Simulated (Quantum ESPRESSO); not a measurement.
**K (Im-3m): phonons against volume**

Aim: how the vibrations of K shift with volume, and the expansion that follows.

Experimental results on record:
- heat capacity C_P per formula unit 29.4 J/mol/K near room temperature (given in “High-Throughput Prediction of Finite-Temperature Properties using the Quasi-Harmonic Approximation”, 2016, arXiv:1603.06924)

Calculated with Quantum ESPRESSO 7.5; DFT LDA, scalar-relativistic, plane waves, GBRV ultrasoft pseudopotentials.

The database entry behind the starting cell lists a temperature near 5 K, so it need not match the best structure at ambient conditions.

## (1) Set-up

The structure is cubic, space group Im-3m (No. 229). Conventional cell: a = 5.225 Å, b = 5.225 Å, c = 5.225 Å, α = 90.00°, β = 90.00°, γ = 90.00°. Nearest to K lie 8 K at 4.52 Å.

As a file:

```cif
data_structure
_symmetry_space_group_name_H-M 'P 1'
_symmetry_Int_Tables_number 1
_cell_length_a 4.5250
_cell_length_b 4.5250
_cell_length_c 4.5250
_cell_angle_alpha 109.471
_cell_angle_beta 109.471
_cell_angle_gamma 109.471
_cell_volume 71.32
loop_
_atom_site_label
_atom_site_type_symbol
_atom_site_fract_x
_atom_site_fract_y
_atom_site_fract_z
_atom_site_occupancy
K1 K 0.00000 0.00000 0.00000 1
```

## (2) A first coarse run

Before spending time, one coarse run tells the gap and the pressure of the starting cell.

Input file probe.in:

```
&CONTROL
  calculation = 'scf'
  prefix      = 'x'
  outdir      = './tmp'
  pseudo_dir  = './pseudo'
  tprnfor     = .true.
  tstress     = .true.
  verbosity   = 'high'
/
&SYSTEM
  ibrav       = 0
  nat         = 1
  ntyp        = 1
  ecutwfc     = 40.0
  ecutrho     = 240.0
  occupations = 'smearing'
  smearing    = 'gaussian'
  degauss     = 0.01
/
&ELECTRONS
  conv_thr         = 1.0d-07
  mixing_beta      = 0.7
  electron_maxstep = 100
/
ATOMIC_SPECIES
 K      39.0983  K.upf
CELL_PARAMETERS angstrom
    -2.612500000    2.612500000    2.612500000
     2.612500000   -2.612500000    2.612500000
     2.612500000    2.612500000   -2.612500000
ATOMIC_POSITIONS crystal
 K      0.000000000   0.000000000   0.000000000
K_POINTS automatic
 6 6 6 0 0 0
```

Command:

```sh
> OMP_NUM_THREADS=1 mpirun -n 4 pw.x -nk 4 -in probe.in > probe.out
```

What it wrote:

```text
Program PWSCF v.7.5

     This program is part of the open-source Quantum ESPRESSO suite
     for quantum simulation of materials; please cite
         "P. Giannozzi et al., J. Phys.:Condens. Matter 21 395502 (2009);
         "P. Giannozzi et al., J. Phys.:Condens. Matter 29 465901 (2017);
         "P. Giannozzi et al., J. Chem. Phys. 152 154105 (2020);
     in publications or presentations arising from this work. More details at

     Message from routine setup:
     using ibrav=0 with symmetry is DISCOURAGED, use correct ibrav instead

     G-vector sticks info
     --------------------
     sticks:   dense  smooth     PW     G-vecs:    dense   smooth      PW
     Sum        1315     875    307                30117    16415    3367

     Using Slab Decomposition

     bravais-lattice index     =            0
     lattice parameter (alat)  =       8.5510  a.u.
     unit-cell volume          =     481.3107 (a.u.)^3
     number of atoms/cell      =            1
     number of atomic types    =            1
     number of electrons       =         9.00
     number of Kohn-Sham states=            9
     kinetic-energy cutoff     =      40.0000  Ry
     charge density cutoff     =     240.0000  Ry
     scf convergence threshold =      1.0E-07
     mixing beta               =       0.7000
     number of iterations used =            8  plain     mixing
     Exchange-correlation=  SLA  PZ   NOGX NOGC
                           (   1   1   0   0   0   0   0)

     celldm(1)=   8.550978  celldm(2)=   0.000000  celldm(3)=   0.000000
     celldm(4)=   0.000000  celldm(5)=   0.000000  celldm(6)=   0.000000

     crystal axes: (cart. coord. in units of alat)
               a(1) = (  -0.577350   0.577350   0.577350 )
               a(2) = (   0.577350  -0.577350   0.577350 )
               a(3) = (   0.577350   0.577350  -0.577350 )

     reciprocal axes: (cart. coord. in units 2 pi/alat)
               b(1) = ( -0.000000  0.866025  0.866025 )
               b(2) = (  0.866025 -0.000000  0.866025 )
               b(3) = (  0.866025  0.866025  0.000000 )

     PseudoPot. # 1 for K  read from file:
     ./pseudo/K.upf
     Pseudo is Ultrasoft + core correction, Zval =  9.0
     Using radial grid of  841 points,  6 beta functions with:
                l(1) =   0
                l(2) =   0
                l(3) =   1
                l(4) =   1
                l(5) =   2
                l(6) =   2
     Q(r) pseudized with  6 coefficients,  rinner =    1.500   1.500   1.500
                                                       1.500   1.500

     atomic species   valence    mass     pseudopotential
     K                 9.00    39.09830     K ( 1.00)

     48 Sym. Ops., with inversion, found

                                    s                        frac. trans.

      isym =  1     identity

 cryst.   s( 1) = (     1          0          0      )
                  (     0          1          0      )
                  (     0          0          1      )

 cart.    s( 1) = (  1.0000000  0.0000000  0.0000000 )
                  (  0.0000000  1.0000000 -0.0000000 )
                  ( -0.0000000 -0.0000000  1.0000000 )

      isym =  2     180 deg rotation - cart. axis [0,0,1]

 cryst.   s( 2) = (     0          1          0      )
                  (     1          0          0      )
                  (    -1         -1         -1      )

 cart.    s( 2) = ( -1.0000000 -0.0000000  0.0000000 )
                  ( -0.0000000 -1.0000000 -0.0000000 )
                  (  0.0000000  0.0000000  1.0000000 )

      isym =  3     180 deg rotation - cart. axis [0,1,0]

 cryst.   s( 3) = (     0          0          1      )
                  (    -1         -1         -1      )
                  (     1          0          0      )

 cart.    s( 3) = ( -1.0000000  0.0000000 -0.0000000 )
                  ( -0.0000000  1.0000000  0.0000000 )
                  (  0.0000000 -0.0000000 -1.0000000 )

      isym =  4     180 deg rotation - cart. axis [1,0,0]

 cryst.   s( 4) = (    -1         -1         -1      )
                  (     0          0          1      )
                  (     0          1          0      )

 cart.    s( 4) = (  1.0000000 -0.0000000 -0.0000000 )
                  (  0.0000000 -1.0000000  0.0000000 )
                  ( -0.0000000  0.0000000 -1.0000000 )

      isym =  5     180 deg rotation - cart. axis [1,1,0]

 cryst.   s( 5) = (    -1          0          0      )
[...]
cart.    s( 5) = (  0.0000000  1.0000000 -0.0000000 )
[...]
isym =  6     180 deg rotation - cart. axis [1,-1,0]

 cryst.   s( 6) = (     0         -1          0      )
[...]
cart.    s( 6) = ( -0.0000000 -1.0000000 -0.0000000 )
[...]
isym =  7      90 deg rotation - cart. axis [0,0,-1]

 cryst.   s( 7) = (     1          1          1      )
[...]
cart.    s( 7) = ( -0.0000000  1.0000000  0.0000000 )
[...]
isym =  8      90 deg rotation - cart. axis [0,0,1]

 cryst.   s( 8) = (     0          0         -1      )
[...]
cart.    s( 8) = (  0.0000000 -1.0000000  0.0000000 )
[...]
isym =  9     180 deg rotation - cart. axis [1,0,1]

 cryst.   s( 9) = (    -1          0          0      )
[...]
cart.    s( 9) = (  0.0000000 -0.0000000  1.0000000 )
[...]
isym = 10     180 deg rotation - cart. axis [-1,0,1]

 cryst.   s(10) = (     0          0         -1      )
[...]
cart.    s(10) = (  0.0000000 -0.0000000 -1.0000000 )
[...]
isym = 11      90 deg rotation - cart. axis [0,1,0]

 cryst.   s(11) = (     1          1          1      )
[...]
cart.    s(11) = ( -0.0000000  0.0000000  1.0000000 )
[...]
isym = 12      90 deg rotation - cart. axis [0,-1,0]

 cryst.   s(12) = (     0         -1          0      )
[...]
cart.    s(12) = (  0.0000000  0.0000000 -1.0000000 )
[...]
isym = 13     180 deg rotation - cart. axis [0,1,1]

 cryst.   s(13) = (     1          1          1      )
[...]
cart.    s(13) = ( -1.0000000  0.0000000  0.0000000 )
[...]
isym = 14     180 deg rotation - cart. axis [0,1,-1]

 cryst.   s(14) = (    -1          0          0      )
[...]
cart.    s(14) = ( -1.0000000  0.0000000 -0.0000000 )
[...]
isym = 15      90 deg rotation - cart. axis [-1,0,0]

[...]
------------------
     ethr =  1.14E-08,  avg # of iterations =  2.0

     End of self-consistent calculation

          k = 0.0000 0.0000 0.0000 (  2093 PWs)   bands (ev):

   -30.1348 -13.7649 -13.7649 -13.7649  -0.4949   5.9118   5.9118   5.9118
     6.8585

     occupation numbers
     1.0000   1.0000   1.0000   1.0000   1.0000   0.0000   0.0000   0.0000
     0.0000

          k = 0.1443 0.1443 0.0000 (  2058 PWs)   bands (ev):

   -30.1335 -13.7841 -13.7708 -13.7642  -0.1427   5.3341   5.5514   6.1943
     6.6126

     occupation numbers
     1.0000   1.0000   1.0000   1.0000   1.0000   0.0000   0.0000   0.0000
     0.0000

          k = 0.2887 0.2887 0.0000 (  2052 PWs)   bands (ev):

   -30.1310 -13.8233 -13.7838 -13.7640   0.8460   3.8781   5.0259   6.6873
     6.9619

     occupation numbers
     1.0000   1.0000   1.0000   1.0000   1.0000   0.0000   0.0000   0.0000
     0.0000

          k =-0.4330-0.4330 0.0000 (  2058 PWs)   bands (ev):

   -30.1297 -13.8424 -13.7904 -13.7644   2.1201   2.4628   4.8167   6.5102
     7.7966

     occupation numbers
     1.0000   1.0000   1.0000   1.0000   0.0000   0.0000   0.0000   0.0000
     0.0000

          k = 0.2887 0.1443 0.1443 (  2058 PWs)   bands (ev):

   -30.1316 -13.8108 -13.7789 -13.7688   0.5299   4.5335   4.8980   6.4953
     6.5890

     occupation numbers
     1.0000   1.0000   1.0000   1.0000   1.0000   0.0000   0.0000   0.0000
     0.0000

          k = 0.4330 0.2887 0.1443 (  2063 PWs)   bands (ev):

   -30.1297 -13.8328 -13.7944 -13.7704   1.7466   3.2402   4.4139   6.3262
     6.9841

     occupation numbers
     1.0000   1.0000   1.0000   1.0000   0.4378   0.0000   0.0000   0.0000
     0.0000

          k = 0.5774 0.2887 0.2887 (  2055 PWs)   bands (ev):

   -30.1291 -13.8179 -13.8179 -13.7743   2.9519   2.9519   3.2758   6.2139
     7.0004

     occupation numbers
     1.0000   1.0000   1.0000   1.0000   0.0000   0.0000   0.0000   0.0000
     0.0000

          k = 0.2887 0.2887 0.2887 (  2058 PWs)   bands (ev):

   -30.1302 -13.8258 -13.7817 -13.7817   1.4673   3.9781   3.9782   6.0437
     7.2048

     occupation numbers
     1.0000   1.0000   1.0000   1.0000   0.9970   0.0000   0.0000   0.0000
     0.0000

          k = 0.4330 0.4330 0.2887 (  2060 PWs)   bands (ev):

[...]
occupation numbers
[...]
k = 0.0000 0.0000 0.2887 (  2070 PWs)   bands (ev):

[...]
occupation numbers
[...]
k =-0.0000-0.1443 0.4330 (  2056 PWs)   bands (ev):

[...]
occupation numbers
[...]
k =-0.8660-0.2887-0.2887 (  2056 PWs)   bands (ev):

[...]
occupation numbers
[...]
k =-0.7217-0.1443-0.2887 (  2053 PWs)   bands (ev):

   -30.1282 -13.8274 -13.8096 -13.7847   2.2912   3.4351   4.1152   5.9352
     6.3860

     occupation numbers
     1.0000   1.0000   1.0000   1.0000   0.0000   0.0000   0.0000   0.0000
     0.0000

          k =-0.0000-0.0000 0.5774 (  2058 PWs)   bands (ev):

   -30.1278 -13.8164 -13.8057 -13.8057   2.0170   3.9255   5.1457   5.1458
     5.7290

     occupation numbers
     1.0000   1.0000   1.0000   1.0000   0.0015   0.0000   0.0000   0.0000
     0.0000

          k =-0.8660-0.1443-0.1443 (  2040 PWs)   bands (ev):

   -30.1267 -13.8256 -13.8126 -13.8069   3.0285   3.2305   4.7190   5.1411
     5.9126

     occupation numbers
     1.0000   1.0000   1.0000   1.0000   0.0000   0.0000   0.0000   0.0000
     0.0000

          k =-0.8660-0.8660-0.8660 (  1974 PWs)   bands (ev):

   -30.1257 -13.8190 -13.8190 -13.8190   3.3831   5.2490   5.2490   5.2490
     7.2050

     occupation numbers
     1.0000   1.0000   1.0000   1.0000   0.0000   0.0000   0.0000   0.0000
     0.0000

     the Fermi energy is     1.7315 ev

!    total energy              =     -56.95997808 Ry
     estimated scf accuracy    <       0.00000002 Ry
     smearing contrib. (-TS)   =      -0.00124526 Ry
     internal energy E=F+TS    =     -56.95873283 Ry

     The total energy is F=E-TS. E is the sum of the following terms:
     one-electron contribution =     -37.27313492 Ry
     hartree contribution      =      18.94880275 Ry
     xc contribution           =      -8.77990267 Ry
     ewald contribution        =     -29.85449799 Ry

     convergence has been achieved in   9 iterations

     Forces acting on atoms (cartesian axes, Ry/au):

     atom    1 type  1   force =     0.00000000    0.00000000    0.00000000
     The non-local contrib.  to forces
     atom    1 type  1   force =     0.00000000    0.00000000    0.00000000
     The ionic contribution  to forces
     atom    1 type  1   force =    -0.00000000   -0.00000000   -0.00000000
     The local contribution  to forces
     atom    1 type  1   force =     0.00000000    0.00000000    0.00000000
     The core correction contribution to forces
     atom    1 type  1   force =     0.00000000    0.00000000    0.00000000
     The Hubbard contrib.    to forces
     atom    1 type  1   force =     0.00000000    0.00000000    0.00000000
     The SCF correction term to forces
     atom    1 type  1   force =     0.00000000   -0.00000000   -0.00000000

     Total force =     0.000000     Total SCF correction =     0.000000

     Computing stress (Cartesian axis) and pressure

          total   stress  (Ry/bohr**3)                   (kbar)     P=       -9.35
  -0.00006353   0.00000000   0.00000000           -9.35        0.00        0.00
   0.00000000  -0.00006353   0.00000000            0.00       -9.35        0.00
   0.00000000   0.00000000  -0.00006353            0.00        0.00       -9.35

     kinetic stress (kbar)   3699.79     -0.00     -0.00
                               -0.00   3699.79     -0.00
                               -0.00     -0.00   3699.79

     local   stress (kbar)  -3815.20      0.00     -0.00
                                0.00  -3815.20      0.00
                               -0.00      0.00  -3815.20

     nonloc. stress (kbar)   2044.66     -0.00     -0.00
                               -0.00   2044.66     -0.00
                               -0.00     -0.00   2044.66

     hartree stress (kbar)   1930.47     -0.00      0.00
                               -0.00   1930.47     -0.00
                                0.00     -0.00   1930.47

     exc-cor stress (kbar)   -700.06      0.00      0.00
                                0.00   -700.06      0.00
                                0.00      0.00   -700.06

     corecor stress (kbar)   -127.48     -0.00      0.00
                               -0.00   -127.48     -0.00
                                0.00     -0.00   -127.48

     ewald   stress (kbar)  -3041.52     -0.00      0.00
                               -0.00  -3041.52      0.00
                                0.00      0.00  -3041.52

     hubbard stress (kbar)      0.00      0.00      0.00
                                0.00      0.00      0.00
                                0.00      0.00      0.00

     DFT-D   stress (kbar)      0.00      0.00      0.00
[...]
XDM     stress (kbar)      0.00      0.00      0.00
[...]
dft-nl  stress (kbar)      0.00      0.00      0.00
                                0.00      0.00      0.00
                                0.00      0.00      0.00

     TS-vdW  stress (kbar)      0.00      0.00      0.00
                                0.00      0.00      0.00
                                0.00      0.00      0.00

     MDB     stress (kbar)      0.00      0.00      0.00
                                0.00      0.00      0.00
                                0.00      0.00      0.00

     3D-RISM stress (kbar)      0.00      0.00      0.00
                                0.00      0.00      0.00
                                0.00      0.00      0.00

     Writing all to output data dir ./tmp/x.save/ :
     XML data file, charge density, pseudopotentials, collected wavefunctions

   JOB DONE.
```

Run time: 2.5 s. Hardware: 4 MPI ranks of Arm Neoverse V2, shared host; 9.9 s of CPU time.

This step gave:

| Quantity | Value |
| --- | --- |
| volume per atom | 71.32 Å³ |
| pressure | -0.9350 GPa |
| gap on the k-mesh | 0 eV |

The start is under -0.93 GPa at this level and looks like a metal on this mesh.

(Part 1 of 6 ends here.)

[Logs are printed without paths, hosts, clocks, repeated set-up lines and the standing remarks that a program may print on its own settings, such as how far it seeks lower states.]

[Hosts, paths, dates, database ids (printed as entryN), source tags and the programs' standing remarks are cut or masked in the printed files.]

[A step with changed settings may run another functional than the one named; its input shows which.]

[Pressures of single members of a volume series are the stress at the run's cutoff; with an incomplete basis they can lie off −dE/dV of the same runs, and they are not shown converged.]
